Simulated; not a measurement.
**AlNi: which magnetic order is lowest**

A self-consistent run ends on one state, which hangs on the start. Several orders of AlNi are therefore started and their energies compared.

Main program and level: unnamed code; LDA; plane-wave spin-polarised DFT, collinear, default PAW files, self-consistent single point.

The database entry behind the starting cell differs from later determinations by our own check (about 0.2 % short), so it need not match the best structure at ambient conditions.

### Step 1. Starting point

It takes space group Pm-3m (No. 221, cubic). Conventional cell: a = 2.881 Å, b = 2.881 Å, c = 2.881 Å, α = 90.00°, β = 90.00°, γ = 90.00°. Nearest to Al lie 8 Ni at 2.50 Å. Ni has 8 Al at 2.50 Å nearest. Farther neighbours are not listed.

### Step 2. Order 1, typed as ferro +

A self-consistent run from these starting moments shows which magnetic state they lead to.

All moments start parallel, the simplest order.

input.yaml reads:

```yaml
crystal:
  lattice:
    - [2.881, 0.0, 0.0]
    - [0.0, 2.881, 0.0]
    - [0.0, 0.0, 2.881]
  atoms:
    - { symbol: Al, position: [0.0, 0.0, 0.0] }
    - { symbol: Ni, position: [0.5, 0.5, 0.5], spin: 1.0 }
magnetization:
  spin_polarized: true
kpoints:
  mp_grid: { grid: [16, 16, 16] }
hamiltonian:
  xc: lda
scf:
  occupations: { method: fermi_dirac, width: 0.15 }
checkpoint:
  write: ground.run
  compress: false
  write_wavefunctions: false
  write_every: 100000
```

Run with:

```sh
dft run input.yaml --threads 2 --pin off --max-ram 5120MiB --backend cpu --events-out ev --progress --plain --runs-dir out
```

Numbers of over 12 decimals in the logs are rounded to 6 here.

Output:

```text
Engine: dft, aarch64-unknown-linux-gnu
Pseudopotentials: kind: paw
Pseudopotential: Al, paw, valence charge 3, recommended cutoff 420 eV (normal), Al.paw
Pseudopotential: Ni, paw, valence charge 18, recommended cutoff 420 eV (normal), Ni.paw
Functional definition: SPW92
  exchange = slater_x
  correlation = pw_c
Crystal: 2 atoms, lattice volume = 23.913 Å³
Basis set: ecut = 420 eV, 461 PW (Γ)
Bands: 15, of which v1, the nominal top of the filled ones, is band 11 counted from 1 (10 counted from 0)
Symmetry: 48 space group operations
Space group: Pm-3m (ITA 221), of the structure as read, at distance tolerance 2.9e-5 Å
Magnetic group: BNS 221.92 (UNI 1594), of the structure as read, at distance tolerance 2.9e-5 Å
k-points: 165 of 4096
Non-local potential: Al, projectors of the file, l = 0: 2, l = 1: 2, l = 2: 1
Non-local potential: Ni, projectors of the file, l = 0: 3, l = 1: 2, l = 2: 3, l = 3: 1
PAW form: soft (Blöchl's): semilocal exchange-correlation on the pseudo side does not see the compensation charge
PAW frozen core: Al, regenerated for the run's functional, and the local potential with it (the file was generated under x = pbe(κ = 0.804, μ = 0.219515), c = pbe(β = 0.066725))
PAW frozen core: Ni, regenerated for the run's functional, and the local potential with it (the file was generated under x = pbe(κ = 0.804, μ = 0.219515), c = pbe(β = 0.066725))
PAW one-centre angular grid: Al, 110 points (default); XC on 64 Gauss nodes
PAW one-centre angular grid: Ni, 590 points (default); XC on 64 Gauss nodes
Initial density: superposition of atomic densities (chi_scale 0.1, normalization cell)
Starting moments: Σ|m| = 1 μB on 1 of 2 sites
Initial wavefunctions: pseudopotential atomic-orbital guess
Functional: x = slater, c = lda
SCF iter   1: F=—  HF=-6286.442616 eV  |F-HF|=—  |Δ(HF+E_count)|=         —  Δρ=1.09e-1 (↑1.09e-1 ↓4.93e-2)  dr2=7.34e-1  dr2_m=1.29e0  M=0.164 μB ∫|m|=0.198 μB  β_m=0.30  ethr=3.10e-3  ⟨swp⟩=4.1  Hψ=22128  notcnv=0
Mixer restart at iter 1: flushing history
preconditioner: auto → none  [metal: Δε(μ)=0.010 eV  Ē_g=9.159 eV  σ=0.150 eV  W_gap=0.02  n_scr=6 (ndim 8)  ℏωp=27.4 eV  f_vac=0.000  D(μ)=1.28/eV (n_scr^D=18)  sad-step TF]
SCF iter   2: F=—  HF=-6286.242853 eV  |F-HF|=—  |Δ(HF+E_count)|=   2.00e-1  Δρ=8.35e-2 (↑4.51e-2 ↓8.35e-2)  dr2=4.69e-1  dr2_m=8.74e-1  M=0.084 μB ∫|m|=0.107 μB  β_m=0.48  ethr=3.10e-3  ⟨swp⟩=2.6  Hψ=10581  notcnv=0  defer=2
SCF iter   3: F=—  HF=-6287.203217 eV  |F-HF|=—  |Δ(HF+E_count)|=   9.60e-1  Δρ=4.80e-2 (↑4.80e-2 ↓3.01e-2)  dr2=6.64e-2  dr2_m=3.27e-1  M=0.051 μB ∫|m|=0.069 μB  β_m=0.68  ethr=2.23e-3  ⟨swp⟩=3.0  Hψ=9718  notcnv=0  defer=2
SCF iter   4: F=—  HF=-6287.667649 eV  |F-HF|=—  |Δ(HF+E_count)|=   4.64e-1  Δρ=1.19e-2 (↑1.19e-2 ↓6.25e-3)  dr2=5.00e-2  dr2_m=2.15e-3  M=-0.003 μB ∫|m|=0.003 μB  β_m=0.77  ethr=3.16e-4  ⟨swp⟩=2.3  Hψ=10451  notcnv=0  defer=8
SCF iter   5: F=—  HF=-6287.660505 eV  |F-HF|=—  |Δ(HF+E_count)|=   7.14e-3  Δρ=6.31e-3 (↑2.95e-3 ↓6.31e-3)  dr2=1.39e-2  dr2_m=6.45e-4  M=0.002 μB ∫|m|=0.004 μB  β_m=0.80  ethr=2.38e-4  ⟨swp⟩=1.0  Hψ=4951  notcnv=0  defer=8
SCF iter   6: F=—  HF=-6287.661382 eV  |F-HF|=—  |Δ(HF+E_count)|=   8.77e-4  Δρ=1.06e-3 (↑7.02e-4 ↓1.06e-3)  dr2=3.14e-5  dr2_m=1.70e-4  M=0.001 μB ∫|m|=0.002 μB  β_m=0.90  ethr=6.63e-5  ⟨swp⟩=2.1  Hψ=6312  notcnv=0  defer=8
SCF iter   7: F=—  HF=-6287.661434 eV  |F-HF|=—  |Δ(HF+E_count)|=   5.16e-5  Δρ=3.60e-4 (↑4.77e-5 ↓3.60e-4)  dr2=2.70e-5  dr2_m=5.80e-6  M=0.000 μB ∫|m|=0.000 μB  β_m=0.95  ethr=1.50e-7  ⟨swp⟩=2.1  Hψ=7325  notcnv=0  defer=8
SCF iter   8: F=—  HF=-6287.661440 eV  |F-HF|=—  |Δ(HF+E_count)|=   5.53e-6  Δρ=8.54e-6 (↑8.54e-6 ↓3.40e-6)  dr2=4.62e-9  dr2_m=7.38e-9  M=-0.000 μB ∫|m|=0.000 μB  β_m=0.96  ethr=1.29e-7  ⟨swp⟩=2.1  Hψ=6558  notcnv=0  defer=8
SCF iter   9: F=—  HF=-6287.661440 eV  |F-HF|=—  |Δ(HF+E_count)|=   1.71e-8  Δρ=2.71e-6 (↑2.71e-6 ↓2.21e-6)  dr2=5.24e-9  dr2_m=1.95e-11  M=-0.000 μB ∫|m|=0.000 μB  β_m=0.86  ethr=2.20e-11  ⟨swp⟩=2.1  Hψ=8585  notcnv=0  defer=8
SCF iter  10: F=-6287.661440 eV  HF=-6287.661440 eV  |F-HF|=8.95e-10  |Δ(HF+E_count)|=   1.54e-9  Δρ=1.26e-6 (↑1.26e-6 ↓1.04e-6)  dr2=9.76e-10  dr2_m=4.48e-12  M=-0.000 μB ∫|m|=0.000 μB  ethr=2.20e-11  ⟨swp⟩=1.0  Hψ=12901  notcnv=0
SCF 1 converged in 10 iterations: F = -6287.661440 eV  dr2 = 9.76e-10
  greatest PAW one-centre occupation: 1.002 electrons in one spin orbital (limit 2), on the Ni atom at site 1 (counted from 0), in its partial waves of l = 1
WARN: the starting moments were not kept: the SCF closed with an absolute magnetisation of 1.8e-6 μB, where they sum to 1 μB in size (1 site). That is at most 0.1 of that sum. Measured as dr2_m measures the in/out step, that magnetisation stands 2.6e-12 eV from none, at or under the dr2_threshold of 1.0e-7 eV: it is no larger than a step whose dr2_m would equal this threshold. The system may hold no moment; this SCF  [...]
SCF converged after 10 iterations
Magnetization: -0.0000 μB (10.5000 up, 10.5000 down)
Absolute magnetization: 0.0000 μB (∫|ρ↑−ρ↓|, with the PAW one-centre terms)
Spin contamination: 0.0000 ħ² per cell (⟨S²⟩ above its minimum at these occupations)
Per-site moments (μB) at R_I (Å): [(-2.1524586637462834e-7, 1.029195), (5.989104372286231e-7, 1.029195)]
Free energy (F): -6287.661440 eV
Harris-Foulkes:  -6287.661440 eV  (|F-HF|=8.95e-10)
Internal energy: -6287.598792 eV  (E = F + TS)
E sigma→0 (E₀):  -6287.630116 eV
Entropy (-TS):   -0.062647 eV (-31.324 meV/atom)
Fermi energy:    13.669747 eV
--- Per-component energies (eV) ---
  E_band       = -339.583415
  E_kinetic    = 311.887499
  E_local      = -4450.692373  (includes V_loc(G=0)·N_el)
  E_nonlocal   = 651.369641
  E_hartree    = 1912.184488
  E_xc         = -125.649245
  E_vxc        = -141.050366  (∫ρ·V_xc dr)
  E_paw        = -2009.574682  (= ΣΔE_a)
  E_vpaw       = -535.469949  (= ΣTr[D̂ρ^β])
  E_aug_tail   = 0.000417  (compensation charges beyond the density's cutoff)
  E_ewald      = -2577.614375
  E_core_change = 0.489837  (= ΣΔE_core)
  E_smearing   = -0.062647  (= −TS)
  E_closure    = -0.000000  (closes the sum)
  Σ components = -6287.661440   (vs F -6287.661440, Δ=0.00e0)
```

The job ended after 3.2 s (2 threads of Arm Neoverse V2, shared host; peak memory 0.36 GiB).

The site moment vanishes on all atoms.

The run ends non-magnetic by the rule used here (no moment over 0.15 μB; the largest is 0.000).

### Step 3. Run 2 (antiferro q=(1/2,1/2,1/2) +−)

Wavevectors q are in fractions of the reciprocal vectors of the first cell as typed.

Now an order with opposed moments, at the same cutoff and smearing.

The cell is doubled to 4 atoms to hold this order.

input.yaml, the sections that differ from step 2:

```yaml
crystal:
  lattice:
    - [5.762, 0.0, 0.0]
    - [2.881, 2.881, 0.0]
    - [2.881, 0.0, 2.881]
  atoms:
    - { symbol: Al, position: [0.0, 0.0, 0.0] }
    - { symbol: Al, position: [0.5, 0.0, 0.0] }
    - { symbol: Ni, position: [0.75, 0.5, 0.5], spin: 1.0 }
    - { symbol: Ni, position: [0.25, 0.5, 0.5], spin: -1.0 }
kpoints:
  mp_grid: { grid: [8, 16, 16] }
# magnetization, hamiltonian, scf, checkpoint: as in step 2
```

Output:

```text
[...]
Crystal: 4 atoms, lattice volume = 47.826 Å³
Basis set: ecut = 420 eV, 941 PW (Γ)
Bands: 27, of which v1, the nominal top of the filled ones, is band 21 counted from 1 (20 counted from 0)
[... 1 set-up line as in the run before ...]
[...]
k-points: 85 of 2048
[...]
Starting moments: Σ|m| = 2 μB on 2 of 4 sites
Starting magnetic order: antiferromagnet; a translation exchanges its spin sublattices: spin-degenerate at every k-point
[...]
iter 1 solved again at ethr=2.60e-3 eV; its pass at ethr=3.10e-3 eV (dr2=1.09e0 eV) is discarded
SCF iter   1: F=—  HF=-12572.657736 eV  |F-HF|=—  |Δ(HF+E_count)|=         —  Δρ=9.01e-2 (↑9.01e-2 ↓9.01e-2)  dr2=1.10e0  dr2_m=3.15e0  M=0.000 μB ∫|m|=0.218 μB  β_m=0.30  ethr=2.60e-3  ⟨swp⟩=1.0  Hψ=12346  notcnv=0
[...]
spin=Collinear: Kerker preconditioning applied to the charge; magnetization (m = ρ↑ − ρ↓) channel mixes plain (no charge-response kernel on spin).
SCF iter   2: F=—  HF=-12572.457022 eV  |F-HF|=—  |Δ(HF+E_count)|=   2.01e-1  Δρ=6.67e-2 (↑6.67e-2 ↓6.67e-2)  dr2=8.61e-1  dr2_m=1.75e0  M=0.000 μB ∫|m|=0.151 μB  β_m=0.51  ethr=2.60e-3  ⟨swp⟩=2.0  Hψ=3593  notcnv=0
[...]
SCF iter  11: F=-12575.322881 eV  HF=-12575.322881 eV  |F-HF|=1.38e-10  |Δ(HF+E_count)|=   1.62e-9  Δρ=3.39e-7 (↑3.39e-7 ↓3.39e-7)  dr2=1.75e-10  dr2_m=7.42e-14  M=0.000 μB ∫|m|=0.000 μB  ethr=1.16e-10  ⟨swp⟩=1.6  Hψ=5838  notcnv=0
SCF 1 converged in 11 iterations: F = -12575.322881 eV  dr2 = 1.75e-10
[...]
SCF converged after 11 iterations
Magnetization: 0.0000 μB (21.0000 up, 21.0000 down)
Absolute magnetization: 0.0000 μB (∫|ρ↑−ρ↓|, with the PAW one-centre terms)
[...]
Per-site moments (μB) at R_I (Å): [(1.298313249758142e-18, 1.029195), (-1.298313249758149e-18, 1.029195), (-2.8815150059072672e-8, 1.029195), (2.881515005907266e-8, 1.029195)]
Free energy (F): -12575.322881 eV
[...]
Internal energy: -12575.197587 eV  (E = F + TS)
E sigma→0 (E₀):  -12575.260234 eV
Entropy (-TS):   -0.125294 eV (-31.323 meV/atom)
Fermi energy:    13.669737 eV
[...]
--- Band table (eV; the first three rows and the last of 170) ---
  k-point 0 ↑: bands = [... 17 lower, 12.6402, 12.6402, 15.6386, 15.6386, 15.6386, 17.2275, 18.1441, 18.1441, ... 2 higher]
  k-point 1 ↑: bands = [... 17 lower, 12.5190, 12.6391, 15.3149, 15.3149, 15.5792, 17.0273, 18.3252, 18.5071, ... 2 higher]
  k-point 2 ↑: bands = [... 17 lower, 12.1905, 12.6358, 14.6635, 14.6635, 15.4506, 16.7396, 16.9559, 19.2674, ... 2 higher]
  k-point 84 ↓: bands = [... 17 lower, 11.5051, 11.5051, 11.5051, 15.9272, 15.9272, 15.9272, 15.9272, 17.6817, ... 2 higher]
```

Run time: 7.9 s. Hardware: 2 threads; peak memory 0.5 GiB; 15 s of CPU time.

The site moment vanishes on all atoms.

The run ends non-magnetic by the rule used here (no moment over 0.15 μB; the largest is 0.000).

### Step 4. Outcome

| Property | Result |
| --- | --- |
| lowest state found | non-magnetic |
| starts that kept a moment | 0 of 2 |

What this shows: None of the 2 starts keeps a moment, so these runs find no magnetism at this level; orders in larger cells may still exist. The runs' energies spread over under 0.001 meV an atom.

What this leaves open: Only free energies at a smearing of 0.15 eV are compared; with states at the Fermi level the differences shift at zero width. Only 1 distinct collinear end states were compared; further patterns, canted and longer-period orders are not in the ranking. The cell is a database entry; whether it is the phase that this substance takes at low temperature was not checked, so the results belong to this structure alone.

[Logs and program files are shortened in this print: banners, set-up blocks, solver, clock and traceback lines can be left out without a mark of their own.]

[Logs are printed without paths, hosts, clocks, repeated set-up lines and the standing remarks that a program may print on its own settings, such as how far it seeks lower states.]

[Hosts, paths, dates, database ids (printed as entryN), source tags and the programs' standing remarks are cut or masked in the printed files.]

[Where a cell is said to come from a database of computed structures, the database is the Materials Project.]
